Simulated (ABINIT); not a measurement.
# LiBr (Fm-3m): G0W0 with and without spin-orbit coupling, part 2 of 2

Is the spin-orbit change of the gap of LiBr (Fm-3m) the same in DFT and in GW?

ABINIT 10.8.3; PBE and many-body steps on it, plane waves. Known limits of the many-body steps: not at the basis limit; screening head approximate; no spin-orbit coupling in some runs; coarse k mesh.

So far. Step 4 (Scalar-relativistic): The gap on the mesh goes from 4.94 eV to 6.92 eV, a correction of +1.98 eV. Step 5 (Empty states on the mesh, 4×4×4 mesh, 92 bands): On this mesh the gap is 4.761 eV.

## 6. Screening, 4×4×4 mesh, 84 bands, screening to 119.7 eV

This step: RPA screening on PBE with spin-orbit coupling, plane waves, norm-conserving pseudopotentials.

run.abi reads:

```
acell 3*1.0 Angstrom
rprim 
  0.000000000000 2.750650000000 2.750650000000
  2.750650000000 0.000000000000 2.750650000000
  2.750650000000 2.750650000000 0.000000000000
ntypat 2
znucl 3 35
natom 2
typat 1 2
xred 
  0.000000000000 0.000000000000 0.000000000000
  0.500000000000 0.500000000000 0.500000000000
pp_dirpath "pseudos"
pseudos "Li.upf, Br.upf"
ecut 33
nspinor 2
ngkpt 4 4 4
nshiftk 1
shiftk 0 0 0
kptopt 1
chksymbreak 0
istwfk *1
occopt 1
irdwfk 1
optdriver 3
nband 84
ecuteps 4.4
inclvkb 0
awtr 1
symchi 1
indata_prefix "in"
outdata_prefix "out"
tmpdata_prefix "tmp"
```

The run is started by

```console
> OMP_NUM_THREADS=1 mpirun -n 4 abinit run.abi > log
```

Numbers of over 12 decimals in the logs are rounded to 6 here.

The log of the run:

```text
.Version 10.8.3 of ABINIT. v10.8.2 released Aug 2026.

 Symmetries : space group Fm -3 m (#225); Bravais cF (face-center cubic)
[... echo of the input left out ...]
== DATASET  1 ==================================================================
-   mpi_nproc: 4, omp_nthreads: 1 (-1 if OMP is not activated)

--- !DatasetInfo
iteration_state: {dtset: 1, }
dimensions: {natom: 2, nkpt: 8, mband: 84, nsppol: 1, nspinor: 2, nspden: 1, mpw: 2637, }
cutoff_energies: {ecut:  33.0, pawecutdg:  -1.0, }
electrons: {nelect:   1.00000000E+01, charge:   0.00000000E+00, occopt:   1.00000000E+00, tsmear:   1.00000000E-02, }

 SCREENING: Calculation of the susceptibility and dielectric matrices

 Based on a program developped by R.W. Godby, V. Olevano, G. Onida, and L. Reining.
 Incorporated in ABINIT by V. Olevano, G.-M. Rignanese, and M. Torrent.
.Using double precision arithmetic ; gwpc =  8

[... cell and pseudopotentials left out ...]
--------------------------------------------------------------------------------

 ==== K-mesh for the wavefunctions ====
 Number of points in the irreducible wedge :     8
[... list of points left out ...]
 Together with 48 symmetry operations and time-reversal symmetry
 yields    64 points in the full Brillouin Zone.

 ==== Q-mesh for the screening function ====
 Number of points in the irreducible wedge :     8
[... list of points left out ...]
 Together with 48 symmetry operations and time-reversal symmetry
 yields    64 points in the full Brillouin Zone.

 setmesh: FFT mesh size selected  =    25x   25x   25
          total number of points  =        15625

 vcoul_init : cutoff-mode = AUXILIARY_FUNCTION
 q-points for optical limit:   1
     1)      0.000010    0.000020    0.000030

- screening: taking advantage of time-reversal symmetry
- Maximum band index for partially occupied states nbvw = 10
- Remaining bands to be divided among processors   nbcw = 74
- Number of bands treated by each node ~18

 Number of electrons calculated from density =   10.0000; Expected =   10.0000
 average of density, n =  0.035601
 r_s =    1.8857
 omega_plasma =   18.2008 [eV]

 calculating chi0 at frequencies [eV] :
  1    0.000000E+00    0.000000E+00
  2    0.000000E+00    1.820075E+01

--------------------------------------------------------------------------------
  q-point number  1        q = ( 0.000000, 0.000000, 0.000000) [r.l.u.]
--------------------------------------------------------------------------------
[... chi0 elements left out ...]
 For q-point:  0.000010 0.000020 0.000030
  dielectric constant =   3.2301
  dielectric constant without local fields =   3.8091

  Average fulfillment of the sum rule on Im[epsilon] for q-point    1 :     67.91  [%]
[... wings left out ...]
  q-point number  2        q = ( 0.250000, 0.000000, 0.000000) [r.l.u.]
--------------------------------------------------------------------------------
[... chi0 elements left out ...]
  Average fulfillment of the sum rule on Im[epsilon] for q-point    2 :     84.11  [%]

 [... 6 further q-points ...]
```

The job ended after 19 s (4 MPI ranks of Intel Xeon Platinum 8488C (Sapphire Rapids), shared host; peak memory 0.83 GiB).

This step gave:

- ε∞ with local fields, on this mesh, along the program's q direction: 3.230
- the same without local fields: 3.809
- plasma frequency: 18.20 eV
- plane waves in the screening matrix: 137

## 7. With spin-orbit coupling

This step: G0W0 on PBE with spin-orbit coupling, plane waves, norm-conserving pseudopotentials.

Changes to run.abi since step 6:

```diff
@@ -24,8 +24,15 @@
 irdwfk 1
-optdriver 3
+optdriver 4
 nband 84
+gwcalctyp 0
+ecutsigx 33
+symsigma 0
+nkptgw 1
+kptgw 
+  0.0000000000 0.0000000000 0.0000000000
+bdgw 
+  7 16
 ecuteps 4.4
-inclvkb 0
-awtr 1
-symchi 1
+irdscr 1
+ppmodel 1
 indata_prefix "in"
```

The log of the run:

```text
.Version 10.8.3 of ABINIT. v10.8.2 released Aug 2026.

 Symmetries : space group Fm -3 m (#225); Bravais cF (face-center cubic)
[... echo of the input left out ...]
== DATASET  1 ==================================================================
-   mpi_nproc: 4, omp_nthreads: 1 (-1 if OMP is not activated)

--- !DatasetInfo
iteration_state: {dtset: 1, }
dimensions: {natom: 2, nkpt: 8, mband: 84, nsppol: 1, nspinor: 2, nspden: 1, mpw: 2637, }
cutoff_energies: {ecut:  33.0, pawecutdg:  -1.0, }
electrons: {nelect:   1.00000000E+01, charge:   0.00000000E+00, occopt:   1.00000000E+00, tsmear:   1.00000000E-02, }

 SIGMA: Calculation of the GW corrections

 Based on a program developped by R.W. Godby, V. Olevano, G. Onida, and L. Reining.
 Incorporated in ABINIT by V. Olevano, G.-M. Rignanese, and M. Torrent.
.Using double precision arithmetic ; gwpc =  8

[... cell and pseudopotentials left out ...]
--------------------------------------------------------------------------------

 ==== K-mesh for the wavefunctions ====
 Number of points in the irreducible wedge :     8
[... list of points left out ...]
 Together with 48 symmetry operations and time-reversal symmetry
 yields    64 points in the full Brillouin Zone.

 ==== Q-mesh for screening function ====
 Number of points in the irreducible wedge :     8
[... list of points left out ...]
 Together with 48 symmetry operations and time-reversal symmetry
 yields    64 points in the full Brillouin Zone.

 vcoul_init : cutoff-mode = AUXILIARY_FUNCTION
 q-points for optical limit:   1
     1)      0.000010    0.000020    0.000030
 setmesh: FFT mesh size selected  =    40x   40x   40
          total number of points  =        64000

 Number of electrons calculated from density =   10.0000; Expected =   10.0000
[...]
number of symmetry operations                      48
 number of k-points in BZ                           64
 number of q-points in BZ                           64
 number of frequencies for dSigma/dE                 9
 frequency step for dSigma/dE [eV]                0.25
 number of omega for Sigma on real axis              0
 max omega for Sigma on real axis  [eV]           0.00
 zcut for avoiding poles [eV]                     0.10

 EPSILON^-1 parameters (SCR file):
 dimension of the eps^-1 matrix on file            137
 dimension of the eps^-1 matrix used               137
 number of plane-waves for wavefunctions          2637
 number of bands                                    84
 number of q-points in IBZ                           8
 number of frequencies                               2
 number of real frequencies                          1
 number of imag frequencies                          1

 matrix elements of self-energy operator (all in [eV])

 Perturbative Calculation

--- !SelfEnergy_ee
iteration_state: {dtset: 1, }
kpoint     : [   0.000,    0.000,    0.000, ]
spin       : 1
KS_gap     :    4.761
QP_gap     :    6.742
Delta_QP_KS:    1.981
data: !SigmaeeData |
     Band     E0 <VxcDFT>   SigX SigC(E0)      Z dSigC/dE  Sig(E)    E-E0       E
        7   0.801 -13.152 -16.666   2.128   0.810  -0.234 -14.275  -1.124  -0.323
        8   0.801 -13.152 -16.664   2.127   0.811  -0.234 -14.275  -1.123  -0.322
        9   0.801 -13.152 -16.652   2.123   0.810  -0.234 -14.268  -1.116  -0.315
[...]
15  11.135  -8.414  -3.719  -3.410   0.836  -0.197  -7.340   1.074  12.209
       16  11.135  -8.414  -3.721  -3.409   0.836  -0.197  -7.340   1.073  12.209

== END DATASET(S) ==============================================================
================================================================================

 -outvars: echo values of variables after computation  --------
           etotal      0.0000000000E+00
            nband          84
             nkpt           8
          spgroup         225
 [... the other variables as echoed above ...]

 Calculation completed.
```

It took 31 s on 4 MPI ranks; peak memory 0.85 GiB; 2.1 min of CPU time.

Numbers from this step:

* G0W0 gap on the points computed: 6.74 eV
* starting gap on the mesh: 4.761 eV
* k of the valence top: 0, 0, 0
* k of the conduction bottom: 0, 0, 0
* Z at the valence top: 0.81
* Z at the conduction bottom: 0.841
* least direct G0W0 gap on the computed points: 6.74 eV

Against G0W0 in ABINIT (4×4×4 mesh, 42 bands, screening to 119.7 eV, Godby-Needs plasmon pole), the gap moves by −0.177 eV.

## 8. Side by side

Times are wall times on 4 MPI ranks of Intel Xeon Platinum 8488C (Sapphire Rapids), shared host, good to a factor of about two. A run's time includes the screening step that it read.

```tsv
run	mesh	bands	screening cutoff (eV)	DFT gap (eV)	gap on the mesh (eV)	direct (eV)	ε∞ used	time
scalar-relativistic	4×4×4	42	119.7	4.938	6.917	6.917	3.22	5.9 s
with spin-orbit coupling	4×4×4	84	119.7	4.761	6.740	6.740	3.23	50 s
```

## 9. Outcome

```json
{
  "scalar-relativistic": "6.917 eV",
  "with spin-orbit coupling": "6.740 eV",
  "known limits": "not at the basis limit; screening head approximate; no spin-orbit coupling in some runs; coarse k mesh"
}
```

What this shows: With spin-orbit coupling: −0.177 eV against scalar-relativistic, −0.177 eV of it in the start. Bands and cutoff are finite, so the gap is not at the basis limit. The miss can reach some tenths of an eV and take either sign; the mesh is an error of its own. In the G0W0 runs levels were corrected at 1 k point alone, so a gap called «on the mesh» is the least over those, and an edge elsewhere would be missed. The 4×4×4 mesh is coarse for this cell, which bears on the long-range parts of exchange and screening. The long-wavelength limit of the screening leaves out the non-local commutator, which shifts ε∞.

[Paths, hosts, dates, memory and timing lines, banners, echoed tables and standing remarks are left out of the program output.]

[Logs are printed without paths, hosts, clocks, repeated set-up lines and the standing remarks that a program may print on its own settings, such as how far it seeks lower states.]

[Runs of the session that timed out or met a known fault of the program may be left out.]

[Hosts, paths, dates, database ids (printed as entryN), source tags and the programs' standing remarks are cut or masked in the printed files.]

[G0W0 gaps are taken among the corrected bands and points alone; a level outside them can change the order at an edge.]

[Where the unnamed code stands beside ABINIT at settings called matched, ABINIT's density can come from a denser mesh and the files from another edition; pairs whose starting gaps differed by over 0.03 eV were left out, so agreement reads better than it is.]
